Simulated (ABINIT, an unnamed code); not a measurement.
# Quasiparticle gap of KI (Pm-3m) in ABINIT, part 2 of 3

Aim: the G0W0 gap of KI (Pm-3m) on LDA, step by step.

ABINIT 10.8.3.22 (patched build); LDA and many-body steps on it, plane waves. Known limits of the many-body steps: not at the basis limit; no spin-orbit coupling; coarse k mesh.

So far. Step 2 (Ground state): The gap is indirect, with the least direct gap 0.37 eV higher.

## Step 3: Bands along the symmetry lines

Level of this step: DFT, LDA, plane waves, norm-conserving pseudopotentials (ABINIT).

Levels along a band path, at the cheap level, show where the edges lie and whether the meshes to come will hold them.

The input, run.abi:

```
acell 3*1.0 Angstrom
rprim 
  4.291196660000 0.000000000000 0.000000000000
  0.000000000000 4.291196660000 0.000000000000
  0.000000000000 0.000000000000 4.291196660000
ntypat 2
znucl 19 53
natom 2
typat 1 2
xred 
  0.000000000000 0.000000000000 0.000000000000
  0.500000000000 0.500000000000 0.500000000000
pp_dirpath "pseudos"
pseudos "K.upf, I.upf"
ecut 32
iscf -2
irdden 1
kptopt 0
nkpt 50
kpt 
  0.00000000 0.00000000 0.00000000
  0.00000000 0.06250000 0.00000000
  0.00000000 0.12500000 0.00000000
  0.00000000 0.18750000 0.00000000
  0.00000000 0.25000000 0.00000000
  0.00000000 0.31250000 0.00000000
  0.00000000 0.37500000 0.00000000
  0.00000000 0.43750000 0.00000000
  0.00000000 0.50000000 0.00000000
  0.06250000 0.50000000 0.00000000
  0.12500000 0.50000000 0.00000000
  0.18750000 0.50000000 0.00000000
  0.25000000 0.50000000 0.00000000
  0.31250000 0.50000000 0.00000000
  0.37500000 0.50000000 0.00000000
  0.43750000 0.50000000 0.00000000
  0.50000000 0.50000000 0.00000000
  0.43750000 0.43750000 0.00000000
  0.37500000 0.37500000 0.00000000
  0.31250000 0.31250000 0.00000000
  0.25000000 0.25000000 0.00000000
  0.18750000 0.18750000 0.00000000
  0.12500000 0.12500000 0.00000000
  0.06250000 0.06250000 0.00000000
  0.00000000 0.00000000 0.00000000
  0.06250000 0.06250000 0.06250000
  0.12500000 0.12500000 0.12500000
  0.18750000 0.18750000 0.18750000
  0.25000000 0.25000000 0.25000000
  0.31250000 0.31250000 0.31250000
  0.37500000 0.37500000 0.37500000
  0.43750000 0.43750000 0.43750000
  0.50000000 0.50000000 0.50000000
  0.43750000 0.50000000 0.43750000
  0.37500000 0.50000000 0.37500000
  0.31250000 0.50000000 0.31250000
  0.25000000 0.50000000 0.25000000
  0.18750000 0.50000000 0.18750000
  0.12500000 0.50000000 0.12500000
  0.06250000 0.50000000 0.06250000
  0.00000000 0.50000000 0.00000000
  0.50000000 0.50000000 0.50000000
  0.50000000 0.50000000 0.43750000
  0.50000000 0.50000000 0.37500000
  0.50000000 0.50000000 0.31250000
  0.50000000 0.50000000 0.25000000
  0.50000000 0.50000000 0.18750000
  0.50000000 0.50000000 0.12500000
  0.50000000 0.50000000 0.06250000
  0.50000000 0.50000000 0.00000000
istwfk *1
nband 15
nbdbuf 2
tolwfr 1e-08
nstep 40
prtwf 0
prtvol 0
indata_prefix "in"
outdata_prefix "out"
tmpdata_prefix "tmp"
```

Started as:

```
> abinit run.abi > log
```

Numbers of over 12 decimals in the logs are rounded to 6 here.

The log of the run:

```text
.Version 10.8.3.22 of ABINIT. v10.8.2 released Aug 2026.

 Symmetries : space group Pm -3 m (#221); Bravais cP (primitive cubic)
[... echo of the input left out ...]
== DATASET  1 ==================================================================
-   mpi_nproc: 1, omp_nthreads: -1 (-1 if OMP is not activated)

--- !DatasetInfo
iteration_state: {dtset: 1, }
dimensions: {natom: 2, nkpt: 50, mband: 15, nsppol: 1, nspinor: 1, nspden: 1, mpw: 4656, }
cutoff_energies: {ecut:  32.0, pawecutdg:  -1.0, }
electrons: {nelect:   1.60000000E+01, charge:   0.00000000E+00, occopt:   1.00000000E+00, tsmear:   1.00000000E-02, }

 Real(R)+Recip(G) space primitive vectors, cartesian coordinates (Bohr,Bohr^-1):
 R(1)=  8.1091864  0.0000000  0.0000000  G(1)=  0.1233169  0.0000000  0.0000000
 R(2)=  0.0000000  8.1091864  0.0000000  G(2)=  0.0000000  0.1233169  0.0000000
 R(3)=  0.0000000  0.0000000  8.1091864  G(3)=  0.0000000  0.0000000  0.1233169
 Unit cell volume ucvol=  5.3325122E+02 bohr^3
 Angles (23,13,12)=  9.00000000E+01  9.00000000E+01  9.00000000E+01 degrees

 getcut: wavevector=  0.0000  0.0000  0.0000  ngfft=  45  45  45
         ecut(hartree)=     32.000   => boxcut(ratio)=   2.13076

--- Pseudopotential description ------------------------------------------------
- K Generated using ONCVPSP code by D. R. Hamann
- 19.00000   9.00000  180309                  znucl, zion, pspdat
12 -1012 2 -1 2170                            pspcod,pspxc,lmax,lloc,mmax
     nproj     2     2     2
  pspatm : epsatm=    8.21740868
         --- l  ekb(1:nproj) -->
             0   10.940065    0.829722
             1    4.437415    0.568178
             2   -3.386874   -1.066382
 pspatm: atomic psp has been read  and splines computed

- I Generated using ONCVPSP code by D. R. Hamann
- 53.00000   7.00000  180309                  znucl, zion, pspdat
12 -1012 2 -1 1182                            pspcod,pspxc,lmax,lloc,mmax
     nproj     2     2     2
  pspatm : epsatm=   17.18700033
         --- l  ekb(1:nproj) -->
[...]
pspatm: atomic psp has been read  and splines computed

--------------------------------------------------------------------------------

================================================================================
 prteigrs : about to open file out_EIG
 Non-SCF case, kpt    1 (  0.00000  0.00000  0.00000), residuals and eigenvalues=
  4.37E-09  2.14E-09  7.19E-09  7.44E-09  6.13E-09  1.62E-09  2.78E-09  5.74E-09
  8.05E-09  3.23E-09  9.72E-09  5.32E-09  6.50E-09  3.13E-06  1.84E-06
 -1.0190E+00 -4.1802E-01 -4.1802E-01 -4.1802E-01 -3.6608E-01  3.4709E-02
  3.4709E-02  3.4709E-02  1.5790E-01  2.1593E-01  2.1593E-01  3.5111E-01
[...]
Non-SCF case, kpt    2 (  0.00000  0.06250  0.00000), residuals and eigenvalues=
  7.67E-09  7.31E-09  1.35E-09  5.93E-09  8.60E-09  5.54E-09  2.52E-09  6.59E-09
[...]
5.21E-09  5.08E-09  2.08E-09  4.82E-09  7.72E-09  4.77E-09  2.18E-09  6.49E-09
  2.93E-09  4.45E-09  4.59E-09  5.34E-09  5.20E-09  9.81E-09  2.77E-06
[...]
Non-SCF case, kpt   49 (  0.50000  0.50000  0.06250), residuals and eigenvalues=
[...]
Non-SCF case, kpt   50 (  0.50000  0.50000  0.00000), residuals and eigenvalues=
[...]
-1.0187E+00 -4.2133E-01 -4.2133E-01 -4.1722E-01 -3.5344E-01 -1.5753E-02
 -1.5753E-02  4.8248E-02  1.8285E-01  2.5003E-01  2.9248E-01  2.9248E-01
[...]
--- !ResultsGS
iteration_state: {dtset: 1, }
comment   : Summary of ground state results
lattice_vectors:
- [  8.1091864,   0.0000000,   0.0000000, ]
- [  0.0000000,   8.1091864,   0.0000000, ]
- [  0.0000000,   0.0000000,   8.1091864, ]
lattice_lengths: [   8.10919,    8.10919,    8.10919, ]
lattice_angles: [ 90.000,  90.000,  90.000, ] # degrees, (23, 13, 12)
lattice_volume:   5.3325122E+02
convergence: {deltae:  0.000E+00, res2:  0.000E+00, residm:  9.972E-09, diffor:  0.000E+00, }
etotal    :  -4.30406915E+01
entropy   :   0.00000000E+00
fermie    :   4.82484516E-02
cartesian_stress_tensor: null
pressure_GPa: null
xred      :
- [  0.0000E+00,   0.0000E+00,   0.0000E+00,  K]
- [  5.0000E-01,   5.0000E-01,   5.0000E-01,  I]
cartesian_forces: null
force_length_stats: {min: null, max: null, mean: null, }

 Integrated electronic density in atomic spheres:
 ------------------------------------------------
 Atom  Sphere_radius  Integrated_density
[...]
================================================================================

 ----iterations are completed or convergence reached----

 Mean square residual over all n,k,spin=   64.664E-10; max=  99.720E-10
 reduced coordinates (array xred) for    2 atoms
       0.000000000000      0.000000000000      0.000000000000
       0.500000000000      0.500000000000      0.500000000000

 cartesian coordinates (angstrom) at end:
    1      0.000000     0.000000     0.000000
    2      2.145598     2.145598     2.145598
 length scales=  1.889726125908  1.889726125908  1.889726125908 bohr
              =  1.000000000000  1.000000000000  1.000000000000 angstroms
 prteigrs : about to open file out_EIG
 Eigenvalues (hartree) for nkpt=  50  k points:
 kpt#   1, nband= 15, wtk=  1.00000, kpt=  0.0000  0.0000  0.0000 (reduced coord)
[...]
kpt#   2, nband= 15, wtk=  1.00000, kpt=  0.0000  0.0625  0.0000 (reduced coord)
[...]
kpt#   3, nband= 15, wtk=  1.00000, kpt=  0.0000  0.1250  0.0000 (reduced coord)
[...]
kpt#  49, nband= 15, wtk=  1.00000, kpt=  0.5000  0.5000  0.0625 (reduced coord)
  -1.01867   -0.42130   -0.42130   -0.41735   -0.35321   -0.01568   -0.01568    0.04493
   0.18456    0.25535    0.28992    0.28992    0.37084    0.37084    0.38716
 kpt#  50, nband= 15, wtk=  1.00000, kpt=  0.5000  0.5000  0.0000 (reduced coord)
  -1.01868   -0.42133   -0.42133   -0.41722   -0.35344   -0.01575   -0.01575    0.04825
   0.18285    0.25003    0.29248    0.29248    0.37018    0.37020    0.38664

== END DATASET(S) ==============================================================
================================================================================

 -outvars: echo values of variables after computation  --------
            nband          15
             nkpt          50
          spgroup         221
 [... the other variables as echoed above ...]

 Calculation completed.
```

This step gave:

* gap: 2.984 eV
* k of the valence top: 0.5, 0.5, 0
* k of the conduction bottom: 0, 0, 0
* least direct gap: 3.352 eV

The gap is 2.984 eV, as in the run before at this level.

The electronic bands at the labelled points (eV, zero at the top of the highest filled band; v1 is the highest filled band, c1 the lowest empty one):

```
    point      v4     v3     v2     v1    c1    c2    c3    c4
        Γ  -11.27  -0.37  -0.37  -0.37  2.98  4.56  4.56  8.24
  halfway  -11.11  -1.55  -0.33  -0.33  4.07  5.01  5.89  8.11
        X  -10.95  -2.36  -0.30  -0.30  5.21  5.95  6.77  6.96
  halfway  -10.94  -2.07  -1.12  -0.16  4.73  5.54  7.04  7.18
        M  -10.93  -1.74  -1.74   0.00  3.66  5.49  6.65  6.65
  halfway  -11.03  -1.50  -1.19  -0.25  4.76  5.28  6.49  7.31
        Γ  -11.27  -0.37  -0.37  -0.37  2.98  4.56  4.56  8.24
  halfway  -10.96  -1.32  -1.14  -1.14  5.50  5.96  5.96  6.78
        R  -10.76  -1.69  -1.69  -1.69  5.42  5.42  5.42  8.64
  halfway  -10.90  -1.90  -1.09  -1.00  4.97  5.54  6.44  7.01
        X  -10.95  -2.36  -0.30  -0.30  5.21  5.95  6.77  6.96
jump to R  -10.76  -1.69  -1.69  -1.69  5.42  5.42  5.42  8.64
  halfway  -10.85  -1.72  -1.72  -0.97  4.36  5.92  5.92  7.21
        M  -10.93  -1.74  -1.74   0.00  3.66  5.49  6.65  6.65
```

The electronic bands as a text plot (rows in eV, shown from -8.0 to 7.4 only):

```
    7.1 |      ++++ ++    ++++            +         ++++++   +
    6.5 |    +++++++ +++++  ++          ++          ++  ++    +++
    5.8 |   + +++++ ++  ++    +       +++++++    +++++++++ +++ ++
    5.2 | ++++ +++++  ++  ++++++     +++  ++++++++++++  ++++
    4.5 |+++ ++     +      ++++ +++++                       ++
    3.9 |  ++        ++++++    +     +                        +++
    3.3 |++                     +++++
    2.6 |
    2.0 |
    1.3 |
    0.7 |
    0.0 |         ************                                  *
   -0.6 |***********          **********             *****    **
   -1.2 |  **       *      ****       *******    ****      ***
   -1.9 |    **    *********                 ***********  *******
   -2.5 |      ****                                     **
   -3.2 |
   -3.8 |
   -4.5 |
   -5.1 |
   -5.7 |
   -6.4 |
   -7.0 |
   -7.7 |
         Γ      X      M          Γ            R        X|R     M
```

## Step 4: Empty states on the mesh, 2×2×2 mesh, 148 bands

The sums over transitions need many empty states on a uniform mesh; this step solves for them.

The input, run.abi:

```
acell 3*1.0 Angstrom
rprim 
  4.291196660000 0.000000000000 0.000000000000
  0.000000000000 4.291196660000 0.000000000000
  0.000000000000 0.000000000000 4.291196660000
ntypat 2
znucl 19 53
natom 2
typat 1 2
xred 
  0.000000000000 0.000000000000 0.000000000000
  0.500000000000 0.500000000000 0.500000000000
pp_dirpath "pseudos"
pseudos "K.upf, I.upf"
ecut 32
ngkpt 2 2 2
nshiftk 1
shiftk 0 0 0
kptopt 1
chksymbreak 0
iscf -2
irdden 1
istwfk *1
nband 148
nbdbuf 12
tolwfr 1e-09
nstep 60
prtvol 0
indata_prefix "in"
outdata_prefix "out"
tmpdata_prefix "tmp"
```

Started as:

```
> abinit run.abi > log
```

The log of the run:

```text
.Version 10.8.3.22 of ABINIT. v10.8.2 released Aug 2026.

 Symmetries : space group Pm -3 m (#221); Bravais cP (primitive cubic)
[... echo of the input left out ...]
== DATASET  1 ==================================================================
-   mpi_nproc: 1, omp_nthreads: -1 (-1 if OMP is not activated)

--- !DatasetInfo
iteration_state: {dtset: 1, }
dimensions: {natom: 2, nkpt: 4, mband: 148, nsppol: 1, nspinor: 1, nspden: 1, mpw: 4636, }
cutoff_energies: {ecut:  32.0, pawecutdg:  -1.0, }
electrons: {nelect:   1.60000000E+01, charge:   0.00000000E+00, occopt:   1.00000000E+00, tsmear:   1.00000000E-02, }

 Real(R)+Recip(G) space primitive vectors, cartesian coordinates (Bohr,Bohr^-1):
 R(1)=  8.1091864  0.0000000  0.0000000  G(1)=  0.1233169  0.0000000  0.0000000
 R(2)=  0.0000000  8.1091864  0.0000000  G(2)=  0.0000000  0.1233169  0.0000000
 R(3)=  0.0000000  0.0000000  8.1091864  G(3)=  0.0000000  0.0000000  0.1233169
 Unit cell volume ucvol=  5.3325122E+02 bohr^3
 Angles (23,13,12)=  9.00000000E+01  9.00000000E+01  9.00000000E+01 degrees

 getcut: wavevector=  0.0000  0.0000  0.0000  ngfft=  45  45  45
         ecut(hartree)=     32.000   => boxcut(ratio)=   2.13076

--- Pseudopotential description ------------------------------------------------
- K Generated using ONCVPSP code by D. R. Hamann
- 19.00000   9.00000  180309                  znucl, zion, pspdat
12 -1012 2 -1 2170                            pspcod,pspxc,lmax,lloc,mmax
     nproj     2     2     2
  pspatm : epsatm=    8.21740868
         --- l  ekb(1:nproj) -->
             0   10.940065    0.829722
             1    4.437415    0.568178
             2   -3.386874   -1.066382
 pspatm: atomic psp has been read  and splines computed

- I Generated using ONCVPSP code by D. R. Hamann
- 53.00000   7.00000  180309                  znucl, zion, pspdat
12 -1012 2 -1 1182                            pspcod,pspxc,lmax,lloc,mmax
     nproj     2     2     2
  pspatm : epsatm=   17.18700033
         --- l  ekb(1:nproj) -->
[...]
pspatm: atomic psp has been read  and splines computed

--------------------------------------------------------------------------------

================================================================================
 prteigrs : about to open file out_EIG
 Non-SCF case, kpt    1 (  0.00000  0.00000  0.00000), residuals and eigenvalues=
  2.15E-10  1.80E-10  2.50E-10  4.72E-10  6.41E-10  1.86E-10  3.43E-10  3.79E-10
  2.72E-10  9.67E-11  2.05E-10  9.13E-11  3.58E-10  6.65E-10  3.92E-10  6.46E-10
  1.72E-10  2.21E-10  4.22E-10  9.25E-11  2.19E-10  2.61E-10  1.13E-10  2.62E-10
[...]
1.41E-05  5.88E-05  6.45E-06  4.28E-05
 -1.0190E+00 -4.1802E-01 -4.1802E-01 -4.1802E-01 -3.6608E-01  3.4708E-02
  3.4708E-02  3.4708E-02  1.5790E-01  2.1593E-01  2.1593E-01  3.5111E-01
  3.5111E-01  3.5111E-01  4.3026E-01  4.3026E-01  4.9275E-01  4.9275E-01
[...]
2.7699E+00  2.7699E+00  2.7784E+00  2.7784E+00  2.7784E+00  2.8157E+00
  2.8157E+00  2.8157E+00  2.9001E+00  2.9001E+00  2.9002E+00  2.9129E+00
  2.9252E+00  2.9254E+00  2.9484E+00  2.9490E+00
 prteigrs : prtvol=0 or 1, do not print more k-points.

--- !ResultsGS
iteration_state: {dtset: 1, }
comment   : Summary of ground state results
lattice_vectors:
- [  8.1091864,   0.0000000,   0.0000000, ]
- [  0.0000000,   8.1091864,   0.0000000, ]
- [  0.0000000,   0.0000000,   8.1091864, ]
lattice_lengths: [   8.10919,    8.10919,    8.10919, ]
lattice_angles: [ 90.000,  90.000,  90.000, ] # degrees, (23, 13, 12)
lattice_volume:   5.3325122E+02
convergence: {deltae:  0.000E+00, res2:  0.000E+00, residm:  9.861E-10, diffor:  0.000E+00, }
etotal    :  -4.30406915E+01
entropy   :   0.00000000E+00
fermie    :   4.82484516E-02
cartesian_stress_tensor: null
pressure_GPa: null
xred      :
- [  0.0000E+00,   0.0000E+00,   0.0000E+00,  K]
- [  5.0000E-01,   5.0000E-01,   5.0000E-01,  I]
cartesian_forces: null
force_length_stats: {min: null, max: null, mean: null, }

 Integrated electronic density in atomic spheres:
 ------------------------------------------------
 Atom  Sphere_radius  Integrated_density
[...]
================================================================================

 ----iterations are completed or convergence reached----

 Mean square residual over all n,k,spin=   38.352E-11; max=  98.613E-11
 reduced coordinates (array xred) for    2 atoms
       0.000000000000      0.000000000000      0.000000000000
       0.500000000000      0.500000000000      0.500000000000

 cartesian coordinates (angstrom) at end:
    1      0.000000     0.000000     0.000000
    2      2.145598     2.145598     2.145598
 length scales=  1.889726125908  1.889726125908  1.889726125908 bohr
              =  1.000000000000  1.000000000000  1.000000000000 angstroms
 prteigrs : about to open file out_EIG
 Eigenvalues (hartree) for nkpt=   4  k points:
 kpt#   1, nband=148, wtk=  0.12500, kpt=  0.0000  0.0000  0.0000 (reduced coord)
[...]
2.72958    2.72958    2.72958    2.76994    2.76994    2.76994    2.77843    2.77843
   2.77843    2.81571    2.81571    2.81571    2.90011    2.90013    2.90017    2.91291
   2.92521    2.92540    2.94841    2.94898
 prteigrs : prtvol=0 or 1, do not print more k-points.

== END DATASET(S) ==============================================================
================================================================================

 -outvars: echo values of variables after computation  --------
            nband         148
             nkpt           4
          spgroup         221
 [... the other variables as echoed above ...]

 Calculation completed.
```

Numbers from this step:

- gap: 2.984 eV
- k of the valence top: 0.5, 0.5, 0
- k of the conduction bottom: 0, 0, 0
- least direct gap: 3.352 eV
- k points computed: 4
- lowest point of the top converged band, above the valence top: 69.7365 eV

On this mesh the gap is 2.984 eV.

## Step 5: Screening, 2×2×2 mesh, 136 bands, screening to 176.9 eV

The RPA dielectric matrix is built and inverted for each q.

This step: RPA screening on LDA, plane waves, norm-conserving pseudopotentials.

run.abi: that of step 4 with these lines changed.

```diff
@@ -20,10 +20,11 @@
 chksymbreak 0
-iscf -2
-irdden 1
 istwfk *1
-nband 148
-nbdbuf 12
-tolwfr 1e-09
-nstep 60
-prtvol 0
+occopt 1
+irdwfk 1
+optdriver 3
+nband 136
+ecuteps 6.5
+inclvkb 2
+awtr 1
+symchi 1
 indata_prefix "in"
```

Started as:

```
> abinit run.abi > log
```

The log of the run:

```text
.Version 10.8.3.22 of ABINIT. v10.8.2 released Aug 2026.

 Symmetries : space group Pm -3 m (#221); Bravais cP (primitive cubic)
[... echo of the input left out ...]
== DATASET  1 ==================================================================
-   mpi_nproc: 1, omp_nthreads: -1 (-1 if OMP is not activated)

--- !DatasetInfo
iteration_state: {dtset: 1, }
dimensions: {natom: 2, nkpt: 4, mband: 136, nsppol: 1, nspinor: 1, nspden: 1, mpw: 4636, }
cutoff_energies: {ecut:  32.0, pawecutdg:  -1.0, }
electrons: {nelect:   1.60000000E+01, charge:   0.00000000E+00, occopt:   1.00000000E+00, tsmear:   1.00000000E-02, }

 SCREENING: Calculation of the susceptibility and dielectric matrices

 Based on a program developped by R.W. Godby, V. Olevano, G. Onida, and L. Reining.
 Incorporated in ABINIT by V. Olevano, G.-M. Rignanese, and M. Torrent.
.Using double precision arithmetic ; gwpc =  8

[... cell and pseudopotentials left out ...]
--------------------------------------------------------------------------------

 ==== K-mesh for the wavefunctions ====
 Number of points in the irreducible wedge :     4
[... list of points left out ...]
 Together with 48 symmetry operations and time-reversal symmetry
 yields     8 points in the full Brillouin Zone.

 ==== Q-mesh for the screening function ====
 Number of points in the irreducible wedge :     4
[... list of points left out ...]
 Together with 48 symmetry operations and time-reversal symmetry
 yields     8 points in the full Brillouin Zone.

 setmesh: FFT mesh size selected  =    30x   30x   30
          total number of points  =        27000

 vcoul_init : cutoff-mode = AUXILIARY_FUNCTION
 q-points for optical limit:   1
     1)      0.000010    0.000020    0.000030

- screening: taking advantage of time-reversal symmetry
- Maximum band index for partially occupied states nbvw = 8
- Remaining bands to be divided among processors   nbcw = 128
- Number of bands treated by each node ~128

 Number of electrons calculated from density =   16.0000; Expected =   16.0000
 average of density, n =  0.030005
 r_s =    1.9964
 omega_plasma =   16.7090 [eV]

 calculating chi0 at frequencies [eV] :
  1    0.000000E+00    0.000000E+00
  2    0.000000E+00    1.670897E+01

--------------------------------------------------------------------------------
  q-point number  1        q = ( 0.000000, 0.000000, 0.000000) [r.l.u.]
--------------------------------------------------------------------------------
[... chi0 elements left out ...]
 For q-point:  0.000010 0.000020 0.000030
  dielectric constant =   4.5429
  dielectric constant without local fields =   5.4744

  Average fulfillment of the sum rule on Im[epsilon] for q-point    1 :     81.70  [%]
[... wings left out ...]
  q-point number  2        q = ( 0.500000, 0.000000, 0.000000) [r.l.u.]
--------------------------------------------------------------------------------
[... chi0 elements left out ...]
  Average fulfillment of the sum rule on Im[epsilon] for q-point    2 :     86.55  [%]

 [... 2 further q-points ...]
```

Numbers from this step:

```yaml
eps_infinity_with_local_fields_on_this_mesh_along_the_program_s_q_direction: 4.543
the_same_without_local_fields: 5.474
plasma_frequency: 16.71 eV
plane_waves_in_the_screening_matrix: 437
```

Local fields lower ε∞ by 17 %. On a Γ-centred mesh this coarse the value itself is usually too large, while a short band sum pulls it down.

(Continued in part 3 of 3.)

[Paths, hosts, dates, memory and timing lines, banners, echoed tables and standing remarks are left out of the program output.]

[Logs are printed without paths, hosts, clocks, repeated set-up lines and the standing remarks that a program may print on its own settings, such as how far it seeks lower states.]

[Runs of the session that timed out or met a known fault of the program may be left out.]

[Hosts, paths, dates, database ids (printed as entryN), source tags and the programs' standing remarks are cut or masked in the printed files.]

[G0W0 gaps are taken among the corrected bands and points alone; a level outside them can change the order at an edge.]

[Where the unnamed code stands beside ABINIT at settings called matched, ABINIT's density can come from a denser mesh and the files from another edition; pairs whose starting gaps differed by over 0.03 eV were left out, so agreement reads better than it is.]
